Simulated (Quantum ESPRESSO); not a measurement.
## Bands by layer and vacuum level of the (001) face of hcp Mg (10-atom slab)

Aim: the bands that angle-resolved photoemission would see on the (001) face of hcp Mg (10-atom slab), and the vacuum level.

From the literature, measured:
- Work function, clean Mg(0001) work function: 3.84 eV (clean Mg surface, quoted literature value; literature value quoted for comparison; surface orientation of the measured sample not stated explicitly). Quoted in “O adsorption and incipient oxidation of the Mg(0001) surface”, 2003, arxiv:cond-mat/0307038.
- Relaxation, expansion of first interlayer distance relative to bulk spacing: 1.7 % (clean Mg(0001), quoted literature value; literature value quoted for comparison; temperature not stated). Quoted in “O adsorption and incipient oxidation of the Mg(0001) surface”, 2003, arxiv:cond-mat/0307038.

Main program and level: Quantum ESPRESSO 7.5; DFT, PBEsol, plane waves, ultrasoft GBRV pseudopotentials, scalar-relativistic.

**1. The starting structure**

The cell holds 10 atoms: 10 Mg. Its edges and angles: a = 3.209 Å, b = 3.209 Å, c = 37.451 Å, α = 90.0°, β = 90.0°, γ = 60.0°. It derives from Mg. How the cell was made: stoichiometric; both faces alike; layers: 10. Regions: L1, 1 atom (1 Mg); L2, 1 atom (1 Mg); L3, 1 atom (1 Mg); rest, 7 atoms (7 Mg). Vacuum lies along c.

**2. Relaxing the atoms**

Levels and vacuum steps follow bond lengths, so the atoms are relaxed first. 4 atoms are held to stand for the bulk.

The input, relax.in:

```
&control
  calculation = 'relax'
  prefix = 'pes'
  outdir = './tmp'
  pseudo_dir = './pp'
  tprnfor = .true.
  nstep = 45
  forc_conv_thr = 0.00117
/
&system
  ibrav = 0
  nat = 10
  ntyp = 1
  ecutwfc = 40.0
  ecutrho = 200.0
  occupations = 'smearing'
  nbnd = 60
  smearing = 'fd'
  degauss = 0.00367
/
&electrons
  conv_thr = 6e-08
  mixing_beta = 0.3
  electron_maxstep = 120
  mixing_mode = 'local-TF'
/
&ions
/
ATOMIC_SPECIES
Mg 24.3050 mg_pbesol_v1.4.uspp.F.UPF
CELL_PARAMETERS angstrom
 3.209000000 0.000000000 0.000000000
 1.604500000 2.779075521 0.000000000
 0.000000000 0.000000000 37.451372000
ATOMIC_POSITIONS crystal
Mg 0.000000000 0.000000000 0.813090960
Mg 0.666666667 0.666666667 0.743515191
Mg 0.000000000 0.000000000 0.673939422
Mg 0.666666667 0.666666667 0.604363653 0 0 0
Mg 0.000000000 0.000000000 0.534787884 0 0 0
Mg 0.666666667 0.666666667 0.465212116 0 0 0
Mg 0.000000000 0.000000000 0.395636347 0 0 0
Mg 0.666666667 0.666666667 0.326060578
Mg 0.000000000 0.000000000 0.256484809
Mg 0.666666667 0.666666667 0.186909040
K_POINTS automatic
12 12 1 0 0 0
```

Run with:

```bash
$ OMP_NUM_THREADS=1 mpirun -n 4 pw.x -nk 4 -in relax.in > relax.out
```

The log of the run:

```text
Program PWSCF v.7.5 starts

     This program is part of the open-source Quantum ESPRESSO suite
     for quantum simulation of materials; please cite
         "P. Giannozzi et al., J. Phys.:Condens. Matter 21 395502 (2009);
         "P. Giannozzi et al., J. Phys.:Condens. Matter 29 465901 (2017);
         "P. Giannozzi et al., J. Chem. Phys. 152 154105 (2020);
          URL
     in publications or presentations arising from this work. More details at

     Parallel version (MPI & OpenMP), running on       4 processor cores
     Number of MPI processes:                 4
     Threads/MPI process:                     1

     MPI processes distributed on     1 nodes
     61708 MiB available memory on the printing compute node when the environment starts

     Current dimensions of program PWSCF are:
     Max number of different atomic species (ntypx) = 10
     Max number of k-points (npk) =  40000
     Max angular momentum in pseudopotentials (lmaxx) =  4
     Message from routine setup:
     using ibrav=0 with symmetry is DISCOURAGED, use correct ibrav instead

     K-points division:     npool     =       4
     Subspace diagonalization in iterative solution of the eigenvalue problem:
     a serial algorithm will be used

     G-vector sticks info
     --------------------
     sticks:   dense  smooth     PW     G-vecs:    dense   smooth      PW
     Sum         511     409    121               107941    76893   13613

     Using Slab Decomposition

     bravais-lattice index     =            0
     lattice parameter (alat)  =       6.0641  a.u.
     unit-cell volume          =    2253.8987 (a.u.)^3
     number of atoms/cell      =           10
     number of atomic types    =            1
     number of electrons       =       100.00
     number of Kohn-Sham states=           60
     kinetic-energy cutoff     =      40.0000  Ry
     charge density cutoff     =     200.0000  Ry
     scf convergence threshold =      6.0E-08
     mixing beta               =       0.3000
     number of iterations used =            8  local-TF  mixing
     energy convergence thresh.=      1.0E-04
     force convergence thresh. =      1.2E-03
     Exchange-correlation= SLA  PW   PSX  PSC
                           (   1   4  10   8   0   0   0)
     nstep                     =           45

     celldm(1)=   6.064131  celldm(2)=   0.000000  celldm(3)=   0.000000
     celldm(4)=   0.000000  celldm(5)=   0.000000  celldm(6)=   0.000000

     crystal axes: (cart. coord. in units of alat)
               a(1) = (   1.000000   0.000000   0.000000 )
               a(2) = (   0.500000   0.866025   0.000000 )
               a(3) = (   0.000000   0.000000  11.670730 )

     reciprocal axes: (cart. coord. in units 2 pi/alat)
               b(1) = (  1.000000 -0.577350  0.000000 )
               b(2) = (  0.000000  1.154701  0.000000 )
               b(3) = (  0.000000  0.000000  0.085684 )

     PseudoPot. # 1 for Mg read from file:
     ./pp/mg_pbesol_v1.4.uspp.F.UPF
     Pseudo is Ultrasoft, Zval = 10.0
     Generated by new atomic code, or converted to UPF format
     Using radial grid of  821 points,  7 beta functions with:
                l(1) =   0
                l(2) =   0
                l(3) =   0
                l(4) =   1
                l(5) =   1
                l(6) =   2
                l(7) =   2
     Q(r) pseudized with  8 coefficients,  rinner =    1.200   1.200   1.200
                                                       1.200   1.200

     atomic species   valence    mass     pseudopotential
     Mg               10.00    24.30500     Mg( 1.00)

     12 Sym. Ops., with inversion, found ( 6 have fractional translation)

   Cartesian axes

     site n.     atom                  positions (alat units)
         1        Mg     tau(   1) = (   0.0000000   0.0000000   9.4893649  )
         2        Mg     tau(   2) = (   1.0000000   0.5773503   8.6773649  )
         3        Mg     tau(   3) = (   0.0000000   0.0000000   7.8653649  )
         4        Mg     tau(   4) = (   1.0000000   0.5773503   7.0533649  )
         5        Mg     tau(   5) = (   0.0000000   0.0000000   6.2413649  )
         6        Mg     tau(   6) = (   1.0000000   0.5773503   5.4293649  )
         7        Mg     tau(   7) = (   0.0000000   0.0000000   4.6173649  )
         8        Mg     tau(   8) = (   1.0000000   0.5773503   3.8053649  )
         9        Mg     tau(   9) = (   0.0000000   0.0000000   2.9933649  )
        10        Mg     tau(  10) = (   1.0000000   0.5773503   2.1813649  )

     number of k points=    19  Fermi-Dirac smearing, width (Ry)=  0.0037
                       cart. coord. in units 2pi/alat
        k(    1) = (   0.0000000   0.0000000   0.0000000), wk =   0.0138889
        k(    2) = (   0.0000000   0.0962250   0.0000000), wk =   0.0833333
        k(    3) = (   0.0000000   0.1924501   0.0000000), wk =   0.0833333
        k(    4) = (   0.0000000   0.2886751   0.0000000), wk =   0.0833333
        k(    5) = (   0.0000000   0.3849002   0.0000000), wk =   0.0833333
        k(    6) = (   0.0000000   0.4811252   0.0000000), wk =   0.0833333
        k(    7) = (   0.0000000  -0.5773503   0.0000000), wk =   0.0416667
        k(    8) = (   0.0833333   0.1443376   0.0000000), wk =   0.0833333
        k(    9) = (   0.0833333   0.2405626   0.0000000), wk =   0.1666667
        k(   10) = (   0.0833333   0.3367877   0.0000000), wk =   0.1666667
        k(   11) = (   0.0833333   0.4330127   0.0000000), wk =   0.1666667
        k(   12) = (   0.0833333  -0.6254628   0.0000000), wk =   0.1666667
        k(   13) = (   0.1666667   0.2886751   0.0000000), wk =   0.0833333
        k(   14) = (   0.1666667   0.3849002   0.0000000), wk =   0.1666667
        k(   15) = (   0.1666667  -0.6735753   0.0000000), wk =   0.1666667
        k(   16) = (   0.1666667  -0.5773503   0.0000000), wk =   0.0833333
        k(   17) = (   0.2500000  -0.7216878   0.0000000), wk =   0.0833333
        k(   18) = (   0.2500000  -0.6254628   0.0000000), wk =   0.1666667
        k(   19) = (   0.3333333  -0.5773503   0.0000000), wk =   0.0277778

     Dense  grid:   107941 G-vectors     FFT dimensions: (  27,  27, 320)

     Smooth grid:    76893 G-vectors     FFT dimensions: (  27,  27, 288)

     Estimated max dynamical RAM per process >     239.79 MB

     Estimated total dynamical RAM >     880.12 MB

     Initial potential from superposition of free atoms

     starting charge      96.9977, renormalised to     100.0000

     negative rho (up, down):  5.667E-04 0.000E+00
     Starting wfcs are   50 randomized atomic wfcs +   10 random wfcs

[...]
k = 0.2500-0.6255 0.0000 (  9698 PWs)   bands (ev):

[...]
k = 0.3333-0.5774 0.0000 (  9708 PWs)   bands (ev):

[...]
the Fermi energy is     2.5489 ev

!    total energy              =   -1251.11813635 Ry
[...]
smearing contrib. (-TS)   =      -0.00283734 Ry
     internal energy E=F+TS    =   -1251.11529901 Ry

     The total energy is F=E-TS. E is the sum of the following terms:
     one-electron contribution =   -5530.67452663 Ry
     hartree contribution      =    2731.44091097 Ry
     xc contribution           =    -165.77636299 Ry
     ewald contribution        =    1713.89467964 Ry

     convergence has been achieved in  10 iterations

     Forces acting on atoms (cartesian axes, Ry/au):

[...]
atom    3 type  1   force =     0.00000000    0.00000000   -0.00203263
     atom    4 type  1   force =     0.00000000    0.00000000   -0.00142094
     atom    5 type  1   force =     0.00000000    0.00000000    0.00032386
     atom    6 type  1   force =     0.00000000    0.00000000   -0.00032386
     atom    7 type  1   force =     0.00000000    0.00000000    0.00142094
     atom    8 type  1   force =     0.00000000    0.00000000    0.00203263
     atom    9 type  1   force =     0.00000000    0.00000000   -0.00204451
     atom   10 type  1   force =     0.00000000    0.00000000    0.00234954

     Total force =     0.005260     Total SCF correction =     0.000041
     Energy error            =      2.8E-05 Ry
     Gradient error          =      2.3E-03 Ry/Bohr

     number of scf cycles    =  11
     number of bfgs steps    =  10

     energy             old  =   -1251.1181082469 Ry
     energy             new  =   -1251.1181363469 Ry

     CASE: energy            _new < energy            _old

     new trust radius        =       0.0176217083 bohr
     new conv_thr            =       0.0000000006 Ry

ATOMIC_POSITIONS (crystal)
Mg               0.0000000000        0.0000000000        0.8117687782
Mg               0.6666666670        0.6666666670        0.7412228285
Mg               0.0000000000        0.0000000000        0.6732188395
Mg               0.6666666670        0.6666666670        0.6043636530    0   0   0
Mg               0.0000000000        0.0000000000        0.5347878840    0   0   0
Mg               0.6666666670        0.6666666670        0.4652121160    0   0   0
Mg               0.0000000000        0.0000000000        0.3956363470    0   0   0
Mg               0.6666666670        0.6666666670        0.3267811605
Mg               0.0000000000        0.0000000000        0.2587771715
Mg               0.6666666670        0.6666666670        0.1882312218

     XML data file
     NEW-OLD atomic charge density approx. for the potential

[...]
per-process dynamical memory:   161.5 Mb

     Self-consistent Calculation

[...]
total energy              =   -1251.11797112 Ry
     estimated scf accuracy    <       0.01317358 Ry

     iteration #  3     ecut=    40.00 Ry     beta= 0.30
     Davidson diagonalization with overlap
     ethr =  1.32E-05,  avg # of iterations =  1.4

     negative rho (up, down):  1.671E-07 0.000E+00

     total cpu time spent up to now is      939.2 secs

     total energy              =   -1251.11818311 Ry
     estimated scf accuracy    <       0.00005344 Ry

     iteration #  4     ecut=    40.00 Ry     beta= 0.30
     Davidson diagonalization with overlap
     ethr =  5.34E-08,  avg # of iterations =  2.8

     negative rho (up, down):  1.456E-07 0.000E+00

     total cpu time spent up to now is      947.4 secs

     total energy              =   -1251.11818289 Ry
     estimated scf accuracy    <       0.00002781 Ry

     iteration #  5     ecut=    40.00 Ry     beta= 0.30
     Davidson diagonalization with overlap
     ethr =  2.78E-08,  avg # of iterations =  1.4

     negative rho (up, down):  2.904E-07 0.000E+00

     total cpu time spent up to now is      955.3 secs

     total energy              =   -1251.11818459 Ry
     estimated scf accuracy    <       0.00000445 Ry

     iteration #  6     ecut=    40.00 Ry     beta= 0.30
     Davidson diagonalization with overlap
     ethr =  4.45E-09,  avg # of iterations =  2.0

     negative rho (up, down):  7.405E-07 0.000E+00

     total cpu time spent up to now is      963.2 secs

     total energy              =   -1251.11818544 Ry
     estimated scf accuracy    <       0.00000176 Ry

     iteration #  7     ecut=    40.00 Ry     beta= 0.30
     Davidson diagonalization with overlap
     ethr =  1.76E-09,  avg # of iterations =  1.9

     negative rho (up, down):  2.367E-05 0.000E+00

     total cpu time spent up to now is      971.2 secs

     total energy              =   -1251.11818679 Ry
     estimated scf accuracy    <       0.00000105 Ry

     iteration #  8     ecut=    40.00 Ry     beta= 0.30
     Davidson diagonalization with overlap
     ethr =  1.05E-09,  avg # of iterations =  2.6

     negative rho (up, down):  3.022E-05 0.000E+00

     total cpu time spent up to now is      979.5 secs

     total energy              =   -1251.11818688 Ry
     estimated scf accuracy    <       0.00000004 Ry

     iteration #  9     ecut=    40.00 Ry     beta= 0.30
     Davidson diagonalization with overlap
     ethr =  4.46E-11,  avg # of iterations =  2.7

     negative rho (up, down):  2.847E-05 0.000E+00

     total cpu time spent up to now is      988.0 secs

     total energy              =   -1251.11818689 Ry
     estimated scf accuracy    <       0.00000002 Ry

     iteration # 10     ecut=    40.00 Ry     beta= 0.30
     Davidson diagonalization with overlap
     ethr =  2.40E-11,  avg # of iterations =  2.1

     negative rho (up, down):  2.739E-05 0.000E+00

     total cpu time spent up to now is      995.6 secs

     End of self-consistent calculation

[...]
k = 0.0000 0.3849 0.0000 (  9628 PWs)   bands (ev):

[...]
k = 0.0000 0.4811 0.0000 (  9652 PWs)   bands (ev):

[...]
k = 0.0000-0.5774 0.0000 (  9648 PWs)   bands (ev):

[...]
k = 0.0833 0.1443 0.0000 (  9576 PWs)   bands (ev):

[...]
k = 0.0833 0.2406 0.0000 (  9599 PWs)   bands (ev):

[...]
7.1371   7.5823   7.7116   7.9631

          k = 0.0833 0.3368 0.0000 (  9593 PWs)   bands (ev):

[...]
5.8788   6.2599   6.3598   6.7824

          k = 0.0833 0.4330 0.0000 (  9628 PWs)   bands (ev):

[...]
4.8641   5.1579   5.4286   6.0819

          k = 0.0833-0.6255 0.0000 (  9632 PWs)   bands (ev):

[...]
4.3715   4.6057   5.0536   5.2452

          k = 0.1667 0.2887 0.0000 (  9600 PWs)   bands (ev):

[...]
6.6541   6.8867   6.9423   7.1055

          k = 0.1667 0.3849 0.0000 (  9629 PWs)   bands (ev):

[...]
5.5700   5.6488   5.9945   6.1679

          k = 0.1667-0.6736 0.0000 (  9659 PWs)   bands (ev):

[...]
4.7080   4.8110   5.3382   5.3944

          k = 0.1667-0.5774 0.0000 (  9678 PWs)   bands (ev):

[...]
-40.0493 -40.0493 -40.0477 -40.0477 -40.0414 -40.0414 -40.0394 -40.0394
     0.8647   0.8768   0.9961   1.0120   1.2407   1.2656   1.5537   1.5848
     1.9249   1.9516   2.6948   2.7316   3.1927   3.2428   3.8595   3.8800
     4.5486   4.6493   5.0103   5.5054

          k = 0.2500-0.7217 0.0000 (  9684 PWs)   bands (ev):

   -73.3581 -73.3581 -73.1407 -73.1402 -73.1200 -73.1200 -73.0899 -73.0899
   -73.0812 -73.0812 -40.3383 -40.3383 -40.3129 -40.3129 -40.3046 -40.3046
   -40.1116 -40.1109 -40.1053 -40.1005 -40.1005 -40.0982 -40.0889 -40.0883
   -40.0809 -40.0809 -40.0803 -40.0800 -40.0592 -40.0592 -40.0574 -40.0574
   -40.0503 -40.0503 -40.0460 -40.0460 -40.0412 -40.0412 -40.0400 -40.0400
```

Run time: 23 min. Hardware: 4 MPI ranks of Arm Neoverse V1, shared host.

Step by step:

```csv
step,energy less that of the first step (eV),largest force (eV/Å)
1,0.0000,0.0639
2,-0.0002,0.0638
3,-0.0004,0.0582
4,-0.0007,0.0544
5,-0.0011,0.0483
6,-0.0016,0.0399
7,-0.0024,0.0332
8,-0.0033,0.0400
9,-0.0043,0.0495
10,-0.0049,0.0586
11,-0.0053,0.0604
12,-0.0060,0.0601
13,-0.0071,0.0583
14,-0.0086,0.0748
15,-0.0101,0.1038
16,-0.0105,0.1145
```

The atoms that moved most (Å):

```csv
atom,dx,dy,dz,length
Mg9,0.000,0.000,0.131,0.131
Mg2,0.000,0.000,-0.131,0.131
Mg10,0.000,0.000,0.128,0.128
Mg1,0.000,0.000,-0.128,0.128
Mg3,0.000,0.000,-0.075,0.075
Mg8,0.000,0.000,0.075,0.075
```

This step gave:

```yaml
free_energy: -17022.3346 eV
fermi_energy: 2.536 eV
```

The relaxation ends 1.1 meV an atom lower, with a reported largest force of 0.11 eV/Å.

(Part 1 of 3 ends here.)

[Logs are printed without paths, hosts, clocks, repeated set-up lines and the standing remarks that a program may print on its own settings, such as how far it seeks lower states.]

[Hosts, paths, dates, database ids (printed as entryN), source tags and the programs' standing remarks are cut or masked in the printed files.]

[Maps of the electrostatic potential energy from the unnamed code leave out the sawtooth potential of an applied field or a dipole correction, so their vacuum need not be flat; work functions include it.]
